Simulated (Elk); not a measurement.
# Fe2B: parallel, opposed and spinless runs

Aim: find out whether Fe2B carries moments, and which collinear order costs least.

Main program and level: Elk 11.2.3 (patched build); PBE; all-electron APW+lo, Dirac cores, scalar-relativistic bands.

**Measured values to reproduce.**

“Structural transformation and magnetic properties of (Fe0.7Co0.3)2B alloys doped with 5d elements: A combined first-principles and experimental study” (2021, arxiv:2104.13724) quotes from earlier work for Fe2B, tetragonal CuAl2-type (quoted from earlier experiment): moment (total moment per 3d atom) about 1.9 μB [rounded literature value quoted in introduction; per 3d atom, temperature not stated].

Report form: the programs' logs are mostly left out.

The database entry behind the starting cell differs from later determinations by our own check (0.1 to 0.3 % short, probably kX units), so it need not match the best structure at ambient conditions.

## (1) Set-up

Symmetry: I4/mcm, No. 140, tetragonal system. The conventional cell has a = 5.099 Å, b = 5.099 Å, c = 4.240 Å, α = 90.00°, β = 90.00°, γ = 90.00°. Fe has 4 B at 2.18 Å and 3 Fe at 2.41 to 2.43 Å nearest. B has 2 B at 2.12 Å and 8 Fe at 2.18 Å nearest. Farther neighbours are not listed.

Structure file:

```cif
data_structure
_symmetry_space_group_name_H-M 'P 1'
_symmetry_Int_Tables_number 1
_cell_length_a 4.1826
_cell_length_b 4.1826
_cell_length_c 4.1826
_cell_angle_alpha 104.887
_cell_angle_beta 104.887
_cell_angle_gamma 119.090
_cell_volume 55.12
loop_
_atom_site_label
_atom_site_type_symbol
_atom_site_fract_x
_atom_site_fract_y
_atom_site_fract_z
_atom_site_occupancy
Fe1 Fe 0.16700 0.66700 0.83400 1
Fe2 Fe 0.33300 0.16700 0.50000 1
Fe3 Fe 0.83300 0.33300 0.16600 1
Fe4 Fe 0.66700 0.83300 0.50000 1
B5 B 0.75000 0.75000 0.00000 1
B6 B 0.25000 0.25000 0.00000 1
```

## (2) Run 1 (ferro ++++)

The parallel start comes first: it fits the smallest cell, keeps the most symmetry and shows whether parallel moments form.

The last three numbers of an atom's line are a seed field in its sphere. It points against the wanted moment and shrinks by the factor reducebf each loop.

Contents of elk.in:

```
tasks
  0

xctype
  20

rgkmax
  7.0

nempty
  8

swidth
  0.003675

reducebf
  0.5

epsengy
  1e-05

maxscl
  100

lmaxi
  3

spinpol
  .true.

sppath
  './'

avec
  -4.81785675473 4.81785675473 4.00621938421
  4.81785675473 -4.81785675473 4.00621938421
  4.81785675473 4.81785675473 -4.00621938421

atoms
  2
  'Fe.in'
  4
  0.1670000000 0.6670000000 0.8340000000   0.000000 0.000000 -0.140000
  0.3330000000 0.1670000000 0.5000000000   0.000000 0.000000 -0.140000
  0.8330000000 0.3330000000 0.1660000000   0.000000 0.000000 -0.140000
  0.6670000000 0.8330000000 0.5000000000   0.000000 0.000000 -0.140000
  'B.in'
  2
  0.7500000000 0.7500000000 0.0000000000   0.000000 0.000000 0.000000
  0.2500000000 0.2500000000 0.0000000000   0.000000 0.000000 0.000000

ngridk
  12 12 12
```

Started as:

```bash
$ OMP_NUM_THREADS=4 elk
```

Elapsed: 20 min, on 4 threads of Arm Neoverse V2, shared host; peak memory 0.58 GiB; 79 min of CPU time.

Spin moment in the muffin-tin sphere by atom:

| atom | spin moment in the muffin-tin sphere (μB) |
| --- | --- |
| Fe1 | 1.96 |
| Fe2 | 1.96 |
| Fe3 | 1.96 |
| Fe4 | 1.96 |
| B5 | -0.12 |
| B6 | -0.12 |

This step gave:

| Item | Value |
| --- | --- |
| density of states at the Fermi level | 4.631 states/eV/cell |
| moment between the spheres | -0.1456 μB |
| magnetization | 7.445 μB |
| final state | ferromagnetic |

After 22 cycles the largest moment stands at 1.96 μB.

## (3) Start 2: antiferro ++--

An opposed order shows whether the pairs that it reverses prefer unlike signs.

elk.in, as its differences from that of step 2:

```diff
@@ -44,4 +44,4 @@
   0.3330000000 0.1670000000 0.5000000000   0.000000 0.000000 -0.140000
-  0.8330000000 0.3330000000 0.1660000000   0.000000 0.000000 -0.140000
-  0.6670000000 0.8330000000 0.5000000000   0.000000 0.000000 -0.140000
+  0.8330000000 0.3330000000 0.1660000000   0.000000 0.000000 0.140000
+  0.6670000000 0.8330000000 0.5000000000   0.000000 0.000000 0.140000
   'B.in'
```

Started as:

```bash
$ OMP_NUM_THREADS=4 elk
```

Wall time 51 min (4 threads); peak memory 0.71 GiB; 3.4 h of CPU time.

Spin moment in the muffin-tin sphere by atom:

| atom | spin moment in the muffin-tin sphere (μB) |
| --- | --- |
| Fe1 | 0.920 |
| Fe2 | 0.920 |
| Fe3 | -0.920 |
| Fe4 | -0.920 |
| B5 | 0.000 |
| B6 | 0.000 |

This step gave:

```
density of states at the Fermi level : 11.02 states/eV/cell
moment between the spheres           : 0 μB
magnetization                        : 0 μB
final state                          : antiferromagnetic
```

It lies 189 meV a seeded atom over the first start, and its largest moment is 0.920 μB against 1.96 μB.

## (4) Start 3: no spin polarisation

This run holds no moments, which gives a state to set the others against.

Contents of elk.in:

```
tasks
  0

xctype
  20

rgkmax
  7.0

nempty
  8

swidth
  0.003675

epsengy
  1e-05

maxscl
  100

lmaxi
  3

sppath
  './'

avec
  -4.81785675473 4.81785675473 4.00621938421
  4.81785675473 -4.81785675473 4.00621938421
  4.81785675473 4.81785675473 -4.00621938421

atoms
  2
  'Fe.in'
  4
  0.1670000000 0.6670000000 0.8340000000   0.000000 0.000000 0.000000
  0.3330000000 0.1670000000 0.5000000000   0.000000 0.000000 0.000000
  0.8330000000 0.3330000000 0.1660000000   0.000000 0.000000 0.000000
  0.6670000000 0.8330000000 0.5000000000   0.000000 0.000000 0.000000
  'B.in'
  2
  0.7500000000 0.7500000000 0.0000000000   0.000000 0.000000 0.000000
  0.2500000000 0.2500000000 0.0000000000   0.000000 0.000000 0.000000

ngridk
  12 12 12
```

Started as:

```bash
$ OMP_NUM_THREADS=4 elk
```

The job ended after 1.7 min (4 threads; peak memory 0.27 GiB; 6.8 min of CPU time).

Numbers from this step:

```
density of states at the Fermi level : 12.10 states/eV/cell
final state                          : non-magnetic (no spin polarisation)
```

It lies 193 meV a seeded atom over the first start.

## (5) Energies of the orders

These are free energies at a smearing of 0.1 eV, so its entropy term is in the differences. They are divided by the number of seeded atoms, so that cells of unlike size compare.

Orders:

| start | final state | typed order kept | energy over the lowest (meV a seeded atom) | largest sphere moment (μB) | net moment (μB a primitive cell) | DOS at the Fermi level (states/eV a primitive cell) | mesh matched | CPU time (s) |
| --- | --- | --- | --- | --- | --- | --- | --- | --- |
| ferro ++++ | ferromagnetic | yes | 0 | 1.957 | 7.445 | 4.631 | yes | 4731 |
| antiferro ++-- | antiferromagnetic | yes | 189.2 | 0.9198 | 0 | 11.02 | yes | 12113 |
| no spin polarisation | non-magnetic | - | 193.1 | 0 | 0 | 12.1 | yes | 410.2 |

## (6) Results

| Item | Value |
| --- | --- |
| lowest state found | ferromagnetic (typed ferro ++++) |
| largest site moment | 1.96 μB |
| next state | antiferromagnetic, 189 meV a seeded atom higher |
| energy gained by spin polarisation | 193 meV a seeded atom |

**Reading.** The lowest state found is ferromagnetic, reached from the start ferro ++++, with moments up to 1.96 μB. The next state costs 189 meV a seeded atom. This is the lowest of 3 finished starts, no proof of the ground state. A measured saturation moment is set beside the cell's net spin moment, without the orbital part, divided by the number of magnetic atoms.

Comparison with the measured values:

| quantity | measured | PBE |
| --- | --- | --- |
| moment (Fe) (μB) | 1.9 | 1.86 (-2.0 %) |

Measured values from arxiv:2104.13724 (2021).

**Verdict.** The moment is off by -2.0 %. No cell relaxation is part of this session.

[Logs and program files are shortened in this print: banners, set-up blocks, solver, clock and traceback lines can be left out without a mark of their own.]

[Logs are printed without paths, hosts, clocks, repeated set-up lines and the standing remarks that a program may print on its own settings, such as how far it seeks lower states.]

[Hosts, paths, dates, database ids (printed as entryN), source tags and the programs' standing remarks are cut or masked in the printed files.]

[Where a cell is said to come from a database of computed structures, the database is the Materials Project.]
